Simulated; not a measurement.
# Magnetic state of GdSi2Ru2 from several starts

A self-consistent run ends on one state, which hangs on the start. Several orders of GdSi2Ru2 are therefore started and their energies compared.

Program: an electronic-structure code. Level of theory: PBEsol with U = 6 eV on Gd f; plane-wave spin-polarised DFT, collinear, default PAW files, self-consistent single point. Results are calculated unless marked as measured.

Experimental background.

“Spin Dynamics of the Centrosymmetric Skyrmion Material GdRu2Si2” (2024, arxiv:2406.04524) reports for GdRu2Si2, tetragonal ThCr2Si2-type, by neutron powder diffraction, magnetic Rietveld (arc-melted polycrystal, 160Gd enriched, 5 K): moment (ordered moment per Gd, 2-q topological spin-stripe structure with …) 6.98 ± 0.02 μB [model-dependent refinement; ratios of moment components fixed to literature values so …].

This is a report of a sequence of runs, with most program output left out.

In doubt: couplings from runs with rigid moments are approximate, which bears on exchange couplings and what follows from them.

## Step 1: The structure

Symmetry: I4/mmm, No. 139, tetragonal system. Conventional cell: a = 4.176 Å, b = 4.176 Å, c = 9.607 Å, α = 90.00°, β = 90.00°, γ = 90.00°. Nearest to Gd lie 8 Ru at 3.18 Å and 10 Si at 3.22 to 3.52 Å. Nearest to Si lie 4 Ru at 2.37 Å and 1 Si at 2.57 Å and 5 Gd at 3.22 to 3.52 Å. Nearest to Ru lie 4 Si at 2.37 Å and 4 Ru at 2.95 Å and 4 Gd at 3.18 Å. Farther neighbours are not listed.

## Step 2: Run 1 (ferro +)

A self-consistent run from these starting moments shows which magnetic state they lead to.

All moments start parallel, the simplest order.

File input.yaml:

```yaml
crystal:
  lattice:
    - [-2.0880941803, 2.0880941803, 4.8035851162]
    - [2.0880941803, -2.0880941803, 4.8035851162]
    - [2.0880941803, 2.0880941803, -4.8035851162]
  atoms:
    - { symbol: Gd, position: [0.0, 0.0, 0.0], spin: 7.0 }
    - { symbol: Si, position: [0.36649989, 0.36649989, 0.0] }
    - { symbol: Si, position: [0.63350011, 0.63350011, 0.0] }
    - { symbol: Ru, position: [0.25, 0.75, 0.5] }
    - { symbol: Ru, position: [0.75, 0.25, 0.5] }
magnetization:
  spin_polarized: true
kpoints:
  mp_grid: { grid: [14, 14, 14] }
hamiltonian:
  xc: pbesol
  hubbard:
    sites: [{ species: Gd, l: f, u_eff: 6.0 }]
    projectors: ortho-atomic
scf:
  occupations: { method: fermi_dirac, width: 0.1 }
  lower_state_search: "off"
checkpoint:
  write: ground.run
  compress: false
  write_wavefunctions: false
  write_every: 100000
```

On the command line:

```console
$ dft run input.yaml --threads 4 --pin off --max-ram 8192MiB --backend cpu --events-out ev --progress --plain --runs-dir out
```

Elapsed: 32 s, on 4 threads of Arm Neoverse V1, shared host; peak memory 1.5 GiB; 2.1 min of CPU time.

Site moment by atom:

```csv
atom,site moment (μB)
Gd1,7.10
Si2,-0.01
Si3,-0.01
Ru4,-0.02
Ru5,-0.02
```

The run ends ferromagnetic, with moments up to 7.10 μB.

## Step 3: Order 2, typed as antiferro q=(0,0,1/2) +−

Wavevectors q are in fractions of the reciprocal vectors of the first cell as typed.

Now an order with opposed moments, at the same cutoff and smearing.

This order needs a doubled cell of 10 atoms.

input.yaml, the sections that differ from step 2:

```yaml
crystal:
  lattice:
    - [-2.0880941803, 2.0880941803, 4.8035851162]
    - [2.0880941803, -2.0880941803, 4.8035851162]
    - [4.1761883606, 4.1761883606, -9.6071702324]
  atoms:
    - { symbol: Gd, position: [0.0, 0.0, 0.0], spin: 7.0 }
    - { symbol: Gd, position: [0.0, 0.0, 0.5], spin: -7.0 }
    - { symbol: Si, position: [0.36649989, 0.36649989, 0.0] }
    - { symbol: Si, position: [0.36649989, 0.36649989, 0.5] }
    - { symbol: Si, position: [0.63350011, 0.63350011, 0.0] }
    - { symbol: Si, position: [0.63350011, 0.63350011, 0.5] }
    - { symbol: Ru, position: [0.25, 0.75, 0.25] }
    - { symbol: Ru, position: [0.25, 0.75, 0.75] }
    - { symbol: Ru, position: [0.75, 0.25, 0.25] }
    - { symbol: Ru, position: [0.75, 0.25, 0.75] }
kpoints:
  mp_grid: { grid: [14, 14, 7] }
# magnetization, hamiltonian, scf, checkpoint: as in step 2
```

Wall time 73 s (4 threads); peak memory 4.2 GiB.

Site moment by atom:

```csv
atom,site moment (μB)
Gd1,7.08
Gd2,-7.08
Si3,0.00
Si4,0.00
Si5,0.00
Si6,0.00
Ru7,0.00
Ru8,0.00
Ru9,0.00
Ru10,0.00
```

The run ends antiferromagnetic, with moments up to 7.08 μB, 0.967 meV an atom above the first run in free energy.

## Step 4: Order 3, typed as antiferro q=(1/2,1/2,1/2) +−

This order needs a doubled cell of 10 atoms.

This run holds the same structure in another cell (a 5.639 → 11.277 Å, b 5.639 → 9.607 Å, c 11.277 → 4.176 Å, α 136.5 → 90.0°, β 136.5 → 68.3°, γ 63.2 → 31.6°).

input.yaml, the sections that differ from step 3:

```yaml
crystal:
  lattice:
    - [-4.1761883606, 4.1761883606, 9.6071702324]
    - [0.0, 0.0, 9.6071702324]
    - [0.0, 4.1761883606, 0.0]
  atoms:
    - { symbol: Gd, position: [0.0, 0.0, 0.0], spin: 7.0 }
    - { symbol: Gd, position: [0.5, 0.0, 0.0], spin: -7.0 }
    - { symbol: Si, position: [0.0, 0.36649989, 0.0] }
    - { symbol: Si, position: [0.5, 0.36649989, 0.0] }
    - { symbol: Si, position: [0.0, 0.63350011, 0.0] }
    - { symbol: Si, position: [0.5, 0.63350011, 0.0] }
    - { symbol: Ru, position: [0.5, 0.75, 0.5] }
    - { symbol: Ru, position: [0.0, 0.75, 0.5] }
    - { symbol: Ru, position: [0.0, 0.25, 0.5] }
    - { symbol: Ru, position: [0.5, 0.25, 0.5] }
kpoints:
  mp_grid: { grid: [7, 14, 14] }
# magnetization, hamiltonian, scf, checkpoint: as in step 3
```

It took 54 s on 4 threads; peak memory 2.8 GiB.

Site moment by atom:

```csv
atom,site moment (μB)
Gd1,7.07
Gd2,-7.07
Si3,0.01
Si4,-0.01
Si5,0.01
Si6,-0.01
Ru7,0.00
Ru8,0.00
Ru9,0.00
Ru10,0.00
```

The run ends antiferromagnetic, with moments up to 7.07 μB, 1.57 meV an atom above the first run in free energy.

## Step 5: Run 4 (antiferro q=(0,1/2,0) +−)

This order needs a doubled cell of 10 atoms.

This run holds the same structure in another cell (a 11.277 → 5.639 Å, b 9.607 → 11.277 Å, c 4.176 → 5.639 Å, α 90.0 → 136.5°, β 68.3 → 136.5°, γ 31.6 → 63.2°).

input.yaml, the sections that differ from step 4:

```yaml
crystal:
  lattice:
    - [-2.0880941803, 2.0880941803, 4.8035851162]
    - [4.1761883606, -4.1761883606, 9.6071702324]
    - [2.0880941803, 2.0880941803, -4.8035851162]
  atoms:
    - { symbol: Gd, position: [0.0, 0.0, 0.0], spin: 7.0 }
    - { symbol: Gd, position: [0.0, 0.5, 0.0], spin: -7.0 }
    - { symbol: Si, position: [0.36649989, 0.183249945, 0.0] }
    - { symbol: Si, position: [0.36649989, 0.683249945, 0.0] }
    - { symbol: Si, position: [0.63350011, 0.316750055, 0.0] }
    - { symbol: Si, position: [0.63350011, 0.816750055, 0.0] }
    - { symbol: Ru, position: [0.25, 0.375, 0.5] }
    - { symbol: Ru, position: [0.25, 0.875, 0.5] }
    - { symbol: Ru, position: [0.75, 0.125, 0.5] }
    - { symbol: Ru, position: [0.75, 0.625, 0.5] }
kpoints:
  mp_grid: { grid: [14, 7, 14] }
# magnetization, hamiltonian, scf, checkpoint: as in step 4
```

It took 2 min on 4 threads; peak memory 6.4 GiB.

The run ends antiferromagnetic, with moments up to 7.08 μB, 0.786 meV an atom above the first run in free energy.

## Step 6: Energies of the orders

Lowest of the starts tried; no proof of the ground state. Ranking, by row:

```csv
typed order,final state,order kept,energy over the lowest (meV an atom),energy (meV a magnetic atom),largest moment (μB),net moment (μB a cell),atoms
ferro +,ferromagnetic,yes,0,0,7.098,7.189,5
"antiferro q=(0,1/2,0) +-",antiferromagnetic,yes,0.786,3.929,7.083,0,10
"antiferro q=(0,0,1/2) +-",antiferromagnetic,yes,0.967,4.837,7.08,0,10
"antiferro q=(1/2,1/2,1/2) +-",antiferromagnetic,yes,1.574,7.872,7.07,0,10
```

## Step 7: Against a Heisenberg model

Couplings from a run on the lowest state (rigid moments), the nearest shells, then any above a tenth of the largest J:

```csv
pair,distance (Å),mean J (meV),range within the shell (meV)
Gd–Gd,4.18,0.0665,0
Gd–Gd,5.64,0.458,0
Gd–Gd,5.91,-0.0469,0
Gd–Gd,8.17,0.0240,0
Gd–Gd,8.35,-0.00186,0
Gd–Gd,9.34,-0.00891,0
Gd–Gd,9.61,0.0685,0
Gd–Gd,10.08,-0.00963,0
```

With E = −Σ J e·e over ordered pairs, summed pair by pair out to 11.68 Å, the orders cost (meV a magnetic atom):

```csv
typed order,self-consistent,from the couplings
ferro +,0.0,0.0
"antiferro q=(0,1/2,0) +-",3.9,4.0
"antiferro q=(0,0,1/2) +-",4.8,4.4
"antiferro q=(1/2,1/2,1/2) +-",7.9,7.5
```

## Step 8: Results

```
lowest state found                : ferromagnetic (typed ferro +)
largest site moment in that state : 7.10 μB
net moment a cell in that state   : 7.19 μB
next state                        : antiferromagnetic, 3.93 meV a magnetic atom higher
```

Of the runs that finished, the ferromagnetic state from the start «ferro +» lies lowest, with moments up to 7.10 μB, 3.9 meV a magnetic atom below the next, an antiferromagnetic state. The moments on Gd change by no more than 1 % between the orders, so they keep their size. A coupling run on the lowest state with moments reads a negative rotation (-0.30 meV a cell at q = (0.07, -0.07, 0.07) of its cell, a point of a coarse mesh), so another order, collinear or not, may lie lower; for orders in the ranking the self-consistent energies outweigh this reading. The couplings rank the orders as the self-consistent runs do; the largest miss is 0.459 meV, on an order at 4.84 meV.

To bear in mind: Only free energies at a smearing of 0.1 eV are compared; with states at the Fermi level the differences shift at zero width. Only 4 distinct collinear end states were compared; further patterns, canted and longer-period orders are not in the ranking. Computed site moments are spin alone, inside a sphere; measured ones hold the orbital part as well. The cell is a computed entry of a database, at its computed volume; whether it is the phase that this substance takes at low temperature was not checked, so the results belong to this structure alone. The program's own search for lower states was off in the run that this rests on. The 4f shell is half filled, so it carries no orbital moment to first order.

Computed beside measured:

| quantity | measured | PBEsol with U = 6 eV on Gd f |
| --- | --- | --- |
| moment (Gd) (μB) | 6.98 | 7.10 (+1.7 %) |

Measured values from arxiv:2406.04524 (2024).

How well it matches: The moment is off by +1.7 %. No cell relaxation is part of this session.

[Logs and program files are shortened in this print: banners, set-up blocks, solver, clock and traceback lines can be left out without a mark of their own.]

[Logs are printed without paths, hosts, clocks, repeated set-up lines and the standing remarks that a program may print on its own settings, such as how far it seeks lower states.]

[Hosts, paths, dates, database ids (printed as entryN), source tags and the programs' standing remarks are cut or masked in the printed files.]

[Where a cell is said to come from a database of computed structures, the database is the Materials Project.]
